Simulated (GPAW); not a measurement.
## Mg K ELNES/XANES of MgO (P6_3mc) from DFT

How does the Mg K edge of MgO (P6_3mc) move when the bonds are compressed or stretched?

Calculated with GPAW 26.7.0; X-ray absorption from dipole matrix elements to empty bands, plane-wave PAW LDA.

Most raw output is cut from this account.

### 1. The starting structure

Symmetry: P6_3mc, No. 186, hexagonal system. Conventional cell: a = 3.308 Å, b = 3.308 Å, c = 4.983 Å, α = 90.00°, β = 90.00°, γ = 120.00°. Nearest to Mg lie 4 O at 1.97 to 1.99 Å. O has 4 Mg at 1.97 to 1.99 Å nearest. Farther neighbours and most contacts between anions are not listed.

### 2. The field without a hole

A plain self-consistent run shows whether there is a gap, which decides the set-up of the core-hole run.

scf.py

```python
import numpy as np
from ase import Atoms
from ase.parallel import parprint, paropen
from gpaw import GPAW, PW, FermiDirac, Mixer, MixerDif, setup_paths
from gpaw.test import gen
setup_paths.insert(0, '.')
gen('Mg', name='nch1s', xcname='LDA', corehole=(1, 0, 0), write_xml=True)
from gpaw.mpi import world
world.barrier()

atoms = Atoms('Mg2O2',
    cell=[[3.30778699, 0, 0],
     [-1.65389349, 2.86462756, 0],
     [0, 0, 4.98288167]],
    scaled_positions=[[0.66666667, 0.33333333, 0.50215974],
     [0.33333333, 0.66666667, 0.00215974],
     [0.66666667, 0.33333333, 0.90244026],
     [0.33333333, 0.66666667, 0.40244026]],
    pbc=True)
atoms.calc = calc = GPAW(legacy_gpaw=True, mode=PW(500, force_complex_dtype=True), xc='LDA', setups={0: 'nch1s'},
    kpts={'size': (9, 9, 5), 'gamma': True}, occupations=FermiDirac(0.05),
    charge=0, mixer=Mixer(0.1, 5, 50), maxiter=150,
    convergence={'density': 0.0001, 'eigenstates': 1e-6}, txt='scf.txt')
energy = atoms.get_potential_energy() + calc.get_reference_energy()
ef = calc.get_fermi_level()
out = dict(energy=energy, fermi=ef, forces=atoms.get_forces().tolist())
parprint(f'all-electron energy {energy:.4f} eV, Fermi level {ef:.4f} eV')
ev = np.array([[calc.get_eigenvalues(k, s) for k in range(len(calc.get_ibz_k_points()))] for s in range(calc.get_number_of_spins())])
out['homo'], out['lumo'], out['counts'] = ev[ev < ef].max(), ev[ev > ef].min(), sorted(set((ev < ef).sum((0, 2)).tolist()))
out['filled'] = (ev[:, 0] < ef).sum(1).tolist()
import json
with paropen('out.json', 'w') as f:
    json.dump(out, f)
```

Run with:

```bash
$ OMP_NUM_THREADS=1 mpirun -n 4 gpaw python scf.py
```

It took 14 s on 4 MPI ranks of Intel Xeon Platinum 8488C (Sapphire Rapids), shared host; peak memory 0.2 GiB; 55 s of CPU time.

The mesh shows a gap of 3.35 eV, so the hole is first treated in a charged cell, without the excited electron.

### 3. Reference energy of the supercell

The photon energy needs a difference of total energies, so the cell and mesh of the coming hole run are first run without a hole.

Changes to scf.py since step 2:

```diff
@@ -10,13 +10,21 @@
 
-atoms = Atoms('Mg2O2',
-    cell=[[3.30778699, 0, 0],
-     [-1.65389349, 2.86462756, 0],
-     [0, 0, 4.98288167]],
-    scaled_positions=[[0.66666667, 0.33333333, 0.50215974],
-     [0.33333333, 0.66666667, 0.00215974],
-     [0.66666667, 0.33333333, 0.90244026],
-     [0.33333333, 0.66666667, 0.40244026]],
+atoms = Atoms('Mg6O6',
+    cell=[[4.96168048, 2.86462756, 0],
+     [0, -5.72925512, 0],
+     [1.65389349, 2.86462756, -4.98288167]],
+    scaled_positions=[[0.50071991, 0.83261342, 0.49784026],
+     [0.83405325, 0.49928009, 0.49784026],
+     [0.16738658, 0.16594675, 0.49784026],
+     [0.00071991, 0.66594675, 0.99784026],
+     [0.33405325, 0.33261342, 0.99784026],
+     [0.66738658, 0.99928009, 0.99784026],
+     [0.63414675, 0.69918658, 0.09755974],
+     [0.96748009, 0.36585325, 0.09755974],
+     [0.30081342, 0.03251991, 0.09755974],
+     [0.13414675, 0.53251991, 0.59755974],
+     [0.46748009, 0.19918658, 0.59755974],
+     [0.80081342, 0.86585325, 0.59755974]],
     pbc=True)
 atoms.calc = calc = GPAW(legacy_gpaw=True, mode=PW(500, force_complex_dtype=True), xc='LDA', setups={0: 'nch1s'},
-    kpts={'size': (9, 9, 5), 'gamma': True}, occupations=FermiDirac(0.05),
+    kpts={'size': (4, 4, 4), 'gamma': True}, occupations=FermiDirac(0.02),
     charge=0, mixer=Mixer(0.1, 5, 50), maxiter=150,
```

Elapsed: 33 s, on 4 MPI ranks; peak memory 0.3 GiB.

Reference energy: -44807.966 eV with the cores included.

### 4. Spectrum with FCH, Mg atom 1

The holes are 5.7 Å apart. In GPAW the data set carries the hole's charge, so charge=0 means a charged cell and charge=-1 a neutral one. The excited electron is left out and a uniform background balances the charge. After the field has converged, empty bands are computed with the density fixed and the dipole matrix elements are summed.

The absorber has 3 O at 1.97 Å and 1 O at 1.99 Å (tetrahedral, site symmetry 3m).

xas.py

```python
import numpy as np
from ase import Atoms
from ase.parallel import parprint, paropen
from gpaw import GPAW, PW, FermiDirac, Mixer, MixerDif, setup_paths
from gpaw.test import gen
setup_paths.insert(0, '.')
gen('Mg', name='fch1s', xcname='LDA', corehole=(1, 0, 1), write_xml=True)
from gpaw.mpi import world
world.barrier()

atoms = Atoms('Mg6O6',
    cell=[[4.96168048, 2.86462756, 0],
     [0, -5.72925512, 0],
     [1.65389349, 2.86462756, -4.98288167]],
    scaled_positions=[[0.50071991, 0.83261342, 0.49784026],
     [0.83405325, 0.49928009, 0.49784026],
     [0.16738658, 0.16594675, 0.49784026],
     [0.00071991, 0.66594675, 0.99784026],
     [0.33405325, 0.33261342, 0.99784026],
     [0.66738658, 0.99928009, 0.99784026],
     [0.63414675, 0.69918658, 0.09755974],
     [0.96748009, 0.36585325, 0.09755974],
     [0.30081342, 0.03251991, 0.09755974],
     [0.13414675, 0.53251991, 0.59755974],
     [0.46748009, 0.19918658, 0.59755974],
     [0.80081342, 0.86585325, 0.59755974]],
    pbc=True)
atoms.calc = calc = GPAW(legacy_gpaw=True, mode=PW(500, force_complex_dtype=True), xc='LDA', setups={0: 'fch1s'},
    kpts={'size': (4, 4, 4), 'gamma': True}, occupations=FermiDirac(0.02),
    charge=0, mixer=Mixer(0.1, 5, 50), maxiter=150,
    convergence={'density': 0.0001, 'eigenstates': 1e-6}, txt='scf.txt')
energy = atoms.get_potential_energy() + calc.get_reference_energy()
ef = calc.get_fermi_level()
out = dict(energy=energy, fermi=ef, forces=atoms.get_forces().tolist())
parprint(f'all-electron energy {energy:.4f} eV, Fermi level {ef:.4f} eV')
ev = np.array([[calc.get_eigenvalues(k, s) for k in range(len(calc.get_ibz_k_points()))] for s in range(calc.get_number_of_spins())])
out['homo'], out['lumo'], out['counts'] = ev[ev < ef].max(), ev[ev > ef].min(), sorted(set((ev < ef).sum((0, 2)).tolist()))
out['filled'] = (ev[:, 0] < ef).sum(1).tolist()

from ase.units import Ha
from gpaw.xas import dipole_matrix_elements
nb = int(calc.get_number_of_electrons() / 2) + 87
top, nb = nb, nb + 8 + nb // 12
nscf = calc.fixed_density(kpts={'size': (5, 5, 5), 'gamma': True}, nbands=nb,
    convergence={'bands': top, 'eigenstates': 5e-3}, maxiter=60, txt='nscf.txt')
cell = atoms.cell.array
ops = [cell.T @ U.T @ np.linalg.inv(cell.T) for U in nscf.wfs.kd.symmetry.op_scc]
filled = [48]  # bands filled in the ground state, by spin
E = np.arange(-6, 34, 0.1)
fwhm = np.interp(E, [4, 25], [0.9, 3.5])
Y, X, zero, highest = 0, 0, 1e9, 1e9
for spin in range(nscf.get_number_of_spins()):
    wfs = nscf.wfs
    mine = wfs.bd.get_slice()  # this rank's bands
    A = dipole_matrix_elements(wfs.setups[0])
    eps = np.zeros((wfs.kd.nibzkpts, nb))
    d = np.zeros((3, A.shape[1], wfs.kd.nibzkpts, nb), complex)
    for kpt in wfs.kpt_u:
        if kpt.s == spin and 0 in kpt.P_ani:
            eps[kpt.k, mine] = kpt.eps_n * Ha
            d[:, :, kpt.k, mine] = (kpt.weight * wfs.nspins / 2) ** 0.5 * np.inner(A, kpt.P_ani[0])
    world.sum(eps)
    world.sum(d)
    T = np.einsum('amkn,bmkn->abkn', d, d.conj()).real
    T = sum(np.einsum('ai,ijkn,bj->abkn', R, T, R) for R in ops) / len(ops)
    empty = np.ones_like(eps, bool) & (np.arange(nb) >= filled[spin])
    zero, highest = min(zero, eps[empty].min()), min(highest, eps[:, top - 1].min())
    lines = [(eps, T, empty)] if spin == 0 else lines + [(eps, T, empty)]
for eps, T, empty in lines:
    f = np.einsum('aakn->akn', T).reshape(3, -1)
    x = eps.ravel() - zero
    w = np.interp(x, E, fwhm) / 2.35482
    g = np.exp(-0.5 * ((E[:, None] - x) / w) ** 2) / (w * (2 * np.pi) ** 0.5)
    Y = Y + (f * empty.ravel()) @ g.T
    X = X + (f * ~empty.ravel()) @ g.T
out.update(E=E.round(2).tolist(), xas=Y.tolist(), xes=X.tolist(), zero=zero, valid=highest - zero, nk=len(eps), nb=nb)
for i in range(0, len(E), 10):
    parprint(f'{E[i]:7.2f}', *(f'{v:10.3e}' for v in Y[:, i]))
import json
with paropen('out.json', 'w') as f:
    json.dump(out, f)
```

Run with:

```bash
$ OMP_NUM_THREADS=1 mpirun -n 4 gpaw python xas.py
```

Wall time 2.1 min (4 MPI ranks); peak memory 0.55 GiB; 8.3 min of CPU time.

The Mg K spectrum, Mg atom 1, full core hole (charged cell) (energy from the lowest empty level; intensity scaled to a mean of 1 over the first 20 eV; polarised curves are means over the symmetry-equivalent atoms):

```
E (eV)  isotropic  ε ⊥ c  ε ∥ c
  -2.0       0.00   0.00   0.00
  -1.5       0.00   0.00   0.00
  -1.0       0.00   0.00   0.00
  -0.5       0.00   0.00   0.00
   0.0       0.00   0.00   0.00
   0.5       0.01   0.01   0.01
   1.0       0.02   0.01   0.02
   1.5       0.04   0.04   0.05
   2.0       0.08   0.08   0.09
   2.5       0.17   0.17   0.17
   3.0       0.54   0.56   0.50
   3.5       1.34   1.33   1.37
   4.0       1.84   1.69   2.14
   4.5       1.45   1.28   1.80
   5.0       0.82   0.65   1.15
   5.5       0.62   0.38   1.10
   6.0       0.67   0.38   1.27
   6.5       0.88   0.57   1.50
   7.0       1.05   0.78   1.58
   7.5       1.04   0.85   1.43
   8.0       1.07   0.94   1.34
   8.5       1.37   1.37   1.36
   9.0       1.85   2.15   1.24
   9.5       2.19   2.83   0.90
  10.0       2.16   2.93   0.62
  10.5       1.81   2.47   0.49
  11.0       1.36   1.82   0.46
  11.5       1.03   1.31   0.47
  12.0       0.87   1.01   0.59
  12.5       0.85   0.84   0.87
  13.0       0.95   0.75   1.34
  13.5       1.12   0.75   1.85
  14.0       1.26   0.82   2.16
  14.5       1.28   0.87   2.12
  15.0       1.19   0.87   1.81
  15.5       1.05   0.85   1.46
  16.0       0.95   0.84   1.18
  16.5       0.91   0.86   1.01
  17.0       0.90   0.89   0.92
  17.5       0.92   0.94   0.86
  18.0       0.94   1.00   0.82
  18.5       0.97   1.05   0.80
  19.0       0.97   1.07   0.76
  19.5       0.93   1.04   0.71
  20.0       0.85   0.96   0.65
  20.5       0.76   0.85   0.58
  21.0       0.67   0.74   0.52
  21.5       0.59   0.65   0.48
  22.0       0.54   0.58   0.46
  22.5       0.50   0.52   0.45
  23.0       0.47   0.48   0.44
  23.5       0.43   0.43   0.44
  24.0       0.40   0.39   0.42
  24.5       0.38   0.37   0.41
  25.0       0.37   0.36   0.39
  25.5       0.38   0.38   0.38
  26.0       0.41   0.42   0.39
  26.5       0.46   0.48   0.42
  27.0       0.52   0.54   0.47
  27.5       0.58   0.60   0.53
  28.0       0.63   0.64   0.59
  28.5       0.66   0.66   0.65
  29.0       0.66   0.65   0.68
  29.5       0.65   0.63   0.68
  30.0       0.62   0.60   0.66
  30.5       0.58   0.57   0.62
  31.0       0.55   0.54   0.56
  31.5       0.52   0.52   0.52
```

Main maxima below 24 eV (height): 4.0 eV (1.84), 9.7 eV (2.22), 14.3 eV (1.29) and 18.8 eV (0.97). A K edge sees empty p states on the absorber.

The hole costs E(hole) − E(ground) = 1301.92 eV, and the lowest empty level of the hole cell on the spectrum's mesh lies at 5.34 eV, which puts the zero at 1307.26 eV. One term is added: -12.89 eV, since the hole is spin-paired here and a spin-polarised one costs that much less in the free atom (computed apart). The photon energy is then 1294.37 eV. The tabulated edge of the element is 1303 eV. The functional and the charged cell's background leave an error in such absolute values: in the free atom LDA prices this hole 6.5 eV below PBE (computed apart), and PBE is itself good to a few eV.

### 5. Supercell without a hole, the energy reference

The cell changes for the next run, so it gets a reference energy of its own.

The cell differs from the one that the last finished run ended in (a 5.729 → 5.612 Å, b 5.729 → 5.612 Å, c 5.981 → 5.859 Å).

Changes to scf.py since step 3:

```diff
@@ -11,5 +11,5 @@
 atoms = Atoms('Mg6O6',
-    cell=[[4.96168048, 2.86462756, 0],
-     [0, -5.72925512, 0],
-     [1.65389349, 2.86462756, -4.98288167]],
+    cell=[[4.86039327, 2.80614937, 0],
+     [0, -5.61229873, 0],
+     [1.62013109, 2.80614937, -4.88116167]],
     scaled_positions=[[0.50071991, 0.83261342, 0.49784026],
```

Run with:

```bash
$ OMP_NUM_THREADS=1 mpirun -n 4 gpaw python scf.py
```

Wall time 33 s (4 MPI ranks); peak memory 0.3 GiB; 2.2 min of CPU time.

Reference energy: -44807.953 eV with the cores included.

### 6. Spectrum with FCH, Mg atom 1

Shorter bonds are expected to push antibonding states and scattering resonances up, and longer ones down; the cell is scaled to test that.

Changed against the first core-hole run: volume scale from 1 to 0.94.

Changes to xas.py since step 4:

```diff
@@ -11,5 +11,5 @@
 atoms = Atoms('Mg6O6',
-    cell=[[4.96168048, 2.86462756, 0],
-     [0, -5.72925512, 0],
-     [1.65389349, 2.86462756, -4.98288167]],
+    cell=[[4.86039327, 2.80614937, 0],
+     [0, -5.61229873, 0],
+     [1.62013109, 2.80614937, -4.88116167]],
     scaled_positions=[[0.50071991, 0.83261342, 0.49784026],
@@ -41,3 +41,3 @@
 from gpaw.xas import dipole_matrix_elements
-nb = int(calc.get_number_of_electrons() / 2) + 87
+nb = int(calc.get_number_of_electrons() / 2) + 82
 top, nb = nb, nb + 8 + nb // 12
```

Run with:

```bash
$ OMP_NUM_THREADS=1 mpirun -n 4 gpaw python xas.py
```

The job ended after 2 min (4 MPI ranks; peak memory 0.54 GiB; 7.8 min of CPU time).

```csv
E (eV),first run,this run
-2.0,0.00,0.00
-1.0,0.00,0.00
0.0,0.00,0.00
1.0,0.02,0.02
2.0,0.08,0.09
3.0,0.54,0.62
4.0,1.84,1.84
5.0,0.82,0.70
6.0,0.67,0.64
7.0,1.05,0.98
8.0,1.07,0.96
9.0,1.85,1.64
10.0,2.16,2.16
11.0,1.36,1.57
12.0,0.87,0.96
13.0,0.95,0.87
14.0,1.26,1.18
15.0,1.19,1.32
16.0,0.95,1.08
17.0,0.90,0.93
18.0,0.94,0.92
19.0,0.97,0.99
20.0,0.85,0.98
21.0,0.67,0.82
22.0,0.54,0.64
23.0,0.47,0.53
24.0,0.40,0.46
25.0,0.37,0.39
26.0,0.41,0.37
27.0,0.52,0.42
28.0,0.63,0.54
29.0,0.66,0.64
30.0,0.62,0.67
```

Against the first run the r.m.s. difference is 9 %. The highest intensity below 16 eV goes from 9.7 eV (2.22) to 9.9 eV (2.16).

The photon energy of the zero moves by +0.02 eV.

### 7. Reference energy of the supercell

The cell differs from the one that the last finished run ended in (a 5.612 → 5.671 Å, b 5.612 → 5.671 Å, c 5.859 → 5.920 Å).

Changes to scf.py since step 5:

```diff
@@ -11,5 +11,5 @@
 atoms = Atoms('Mg6O6',
-    cell=[[4.86039327, 2.80614937, 0],
-     [0, -5.61229873, 0],
-     [1.62013109, 2.80614937, -4.88116167]],
+    cell=[[4.91155907, 2.83568995, 0],
+     [0, -5.6713799, 0],
+     [1.63718636, 2.83568995, -4.93254609]],
     scaled_positions=[[0.50071991, 0.83261342, 0.49784026],
```

Run with:

```bash
$ OMP_NUM_THREADS=1 mpirun -n 4 gpaw python scf.py
```

Run time: 35 s. Hardware: 4 MPI ranks; peak memory 0.3 GiB; 2.3 min of CPU time.

Reference energy: -44808.026 eV with the cores included.

### 8. Spectrum with FCH, Mg atom 1

Changed against the first core-hole run: volume scale from 1 to 0.97.

Changes to xas.py since step 6:

```diff
@@ -11,5 +11,5 @@
 atoms = Atoms('Mg6O6',
-    cell=[[4.86039327, 2.80614937, 0],
-     [0, -5.61229873, 0],
-     [1.62013109, 2.80614937, -4.88116167]],
+    cell=[[4.91155907, 2.83568995, 0],
+     [0, -5.6713799, 0],
+     [1.63718636, 2.83568995, -4.93254609]],
     scaled_positions=[[0.50071991, 0.83261342, 0.49784026],
@@ -41,3 +41,3 @@
 from gpaw.xas import dipole_matrix_elements
-nb = int(calc.get_number_of_electrons() / 2) + 82
+nb = int(calc.get_number_of_electrons() / 2) + 85
 top, nb = nb, nb + 8 + nb // 12
```

Run with:

```bash
$ OMP_NUM_THREADS=1 mpirun -n 4 gpaw python xas.py
```

Run time: 2 min. Hardware: 4 MPI ranks; peak memory 0.54 GiB; 8 min of CPU time.

```csv
E (eV),first run,this run
-2.0,0.00,0.00
-1.0,0.00,0.00
0.0,0.00,0.00
1.0,0.02,0.02
2.0,0.08,0.08
3.0,0.54,0.57
4.0,1.84,1.84
5.0,0.82,0.76
6.0,0.67,0.65
7.0,1.05,1.01
8.0,1.07,1.02
9.0,1.85,1.74
10.0,2.16,2.17
11.0,1.36,1.47
12.0,0.87,0.90
13.0,0.95,0.90
14.0,1.26,1.23
15.0,1.19,1.26
16.0,0.95,1.01
17.0,0.90,0.91
18.0,0.94,0.93
19.0,0.97,0.98
20.0,0.85,0.92
21.0,0.67,0.74
22.0,0.54,0.58
23.0,0.47,0.49
24.0,0.40,0.43
25.0,0.37,0.38
26.0,0.41,0.38
27.0,0.52,0.47
28.0,0.63,0.59
29.0,0.66,0.66
30.0,0.62,0.65
31.0,0.55,0.58
```

The scaled spectrum changes by 5 % r.m.s. The highest intensity below 16 eV goes from 9.7 eV (2.22) to 9.8 eV (2.19).

The photon energy of the zero moves by +0.01 eV.

### 9. Supercell without a hole, the energy reference

The cell differs from the one that the last finished run ended in (a 5.671 → 5.786 Å, b 5.671 → 5.786 Å, c 5.920 → 6.040 Å).

Changes to scf.py since step 7:

```diff
@@ -11,5 +11,5 @@
 atoms = Atoms('Mg6O6',
-    cell=[[4.91155907, 2.83568995, 0],
-     [0, -5.6713799, 0],
-     [1.63718636, 2.83568995, -4.93254609]],
+    cell=[[5.01080922, 2.89299205, 0],
+     [0, -5.78598411, 0],
+     [1.67026974, 2.89299205, -5.03222034]],
     scaled_positions=[[0.50071991, 0.83261342, 0.49784026],
```

Run with:

```bash
$ OMP_NUM_THREADS=1 mpirun -n 4 gpaw python scf.py
```

It took 33 s on 4 MPI ranks; peak memory 0.3 GiB.

Reference energy: -44807.803 eV with the cores included.

### 10. Spectrum with FCH, Mg atom 1

Changed against the first core-hole run: volume scale from 1 to 1.03.

Changes to xas.py since step 8:

```diff
@@ -11,5 +11,5 @@
 atoms = Atoms('Mg6O6',
-    cell=[[4.91155907, 2.83568995, 0],
-     [0, -5.6713799, 0],
-     [1.63718636, 2.83568995, -4.93254609]],
+    cell=[[5.01080922, 2.89299205, 0],
+     [0, -5.78598411, 0],
+     [1.67026974, 2.89299205, -5.03222034]],
     scaled_positions=[[0.50071991, 0.83261342, 0.49784026],
@@ -41,3 +41,3 @@
 from gpaw.xas import dipole_matrix_elements
-nb = int(calc.get_number_of_electrons() / 2) + 85
+nb = int(calc.get_number_of_electrons() / 2) + 90
 top, nb = nb, nb + 8 + nb // 12
```

Run with:

```bash
$ OMP_NUM_THREADS=1 mpirun -n 4 gpaw python xas.py
```

The job ended after 2 min (4 MPI ranks; peak memory 0.56 GiB; 8 min of CPU time).

| E (eV) | first run | this run |
| --- | --- | --- |
| -2.0 | 0.00 | 0.00 |
| -1.0 | 0.00 | 0.00 |
| 0.0 | 0.00 | 0.00 |
| 1.0 | 0.02 | 0.02 |
| 2.0 | 0.08 | 0.08 |
| 3.0 | 0.54 | 0.52 |
| 4.0 | 1.84 | 1.83 |
| 5.0 | 0.82 | 0.87 |
| 6.0 | 0.67 | 0.70 |
| 7.0 | 1.05 | 1.08 |
| 8.0 | 1.07 | 1.13 |
| 9.0 | 1.85 | 1.95 |
| 10.0 | 2.16 | 2.13 |
| 11.0 | 1.36 | 1.26 |
| 12.0 | 0.87 | 0.85 |
| 13.0 | 0.95 | 1.00 |
| 14.0 | 1.26 | 1.27 |
| 15.0 | 1.19 | 1.11 |
| 16.0 | 0.95 | 0.92 |
| 17.0 | 0.90 | 0.90 |
| 18.0 | 0.94 | 0.95 |
| 19.0 | 0.97 | 0.94 |
| 20.0 | 0.85 | 0.78 |
| 21.0 | 0.67 | 0.61 |
| 22.0 | 0.54 | 0.51 |
| 23.0 | 0.47 | 0.44 |
| 24.0 | 0.40 | 0.39 |
| 25.0 | 0.37 | 0.38 |
| 26.0 | 0.41 | 0.45 |
| 27.0 | 0.52 | 0.57 |
| 28.0 | 0.63 | 0.65 |
| 29.0 | 0.66 | 0.65 |
| 30.0 | 0.62 | 0.59 |
| 31.0 | 0.55 | 0.52 |

Against the first run the r.m.s. difference is 4 %. The highest intensity below 16 eV goes from 9.7 eV (2.22) to 9.6 eV (2.25).

The photon energy of the zero moves by -0.00 eV.

### 11. Reference energy of the supercell

The cell differs from the one that the last finished run ended in (a 5.786 → 5.842 Å, b 5.786 → 5.842 Å, c 6.040 → 6.098 Å).

Changes to scf.py since step 9:

```diff
@@ -11,5 +11,5 @@
 atoms = Atoms('Mg6O6',
-    cell=[[5.01080922, 2.89299205, 0],
-     [0, -5.78598411, 0],
-     [1.67026974, 2.89299205, -5.03222034]],
+    cell=[[5.05899304, 2.92081099, 0],
+     [0, -5.84162198, 0],
+     [1.68633101, 2.92081099, -5.08061004]],
     scaled_positions=[[0.50071991, 0.83261342, 0.49784026],
```

Run with:

```bash
$ OMP_NUM_THREADS=1 mpirun -n 4 gpaw python scf.py
```

Elapsed: 32 s, on 4 MPI ranks; peak memory 0.31 GiB.

Reference energy: -44807.595 eV with the cores included.

(Continued in part 2 of 2.)

[Logs are printed without paths, hosts, clocks, repeated set-up lines and the standing remarks that a program may print on its own settings, such as how far it seeks lower states.]

[Hosts, paths, dates, database ids (printed as entryN), source tags and the programs' standing remarks are cut or masked in the printed files.]

[Lists of maxima count a maximum above −3 eV only where it reaches 4 % of the highest in the window and stands out from its surroundings by 2 % of it (1.5 % where it reaches 55 %); shoulders and weaker maxima are passed over, and of the rest the first, up to two pre-edge ones and the few strongest are named.]
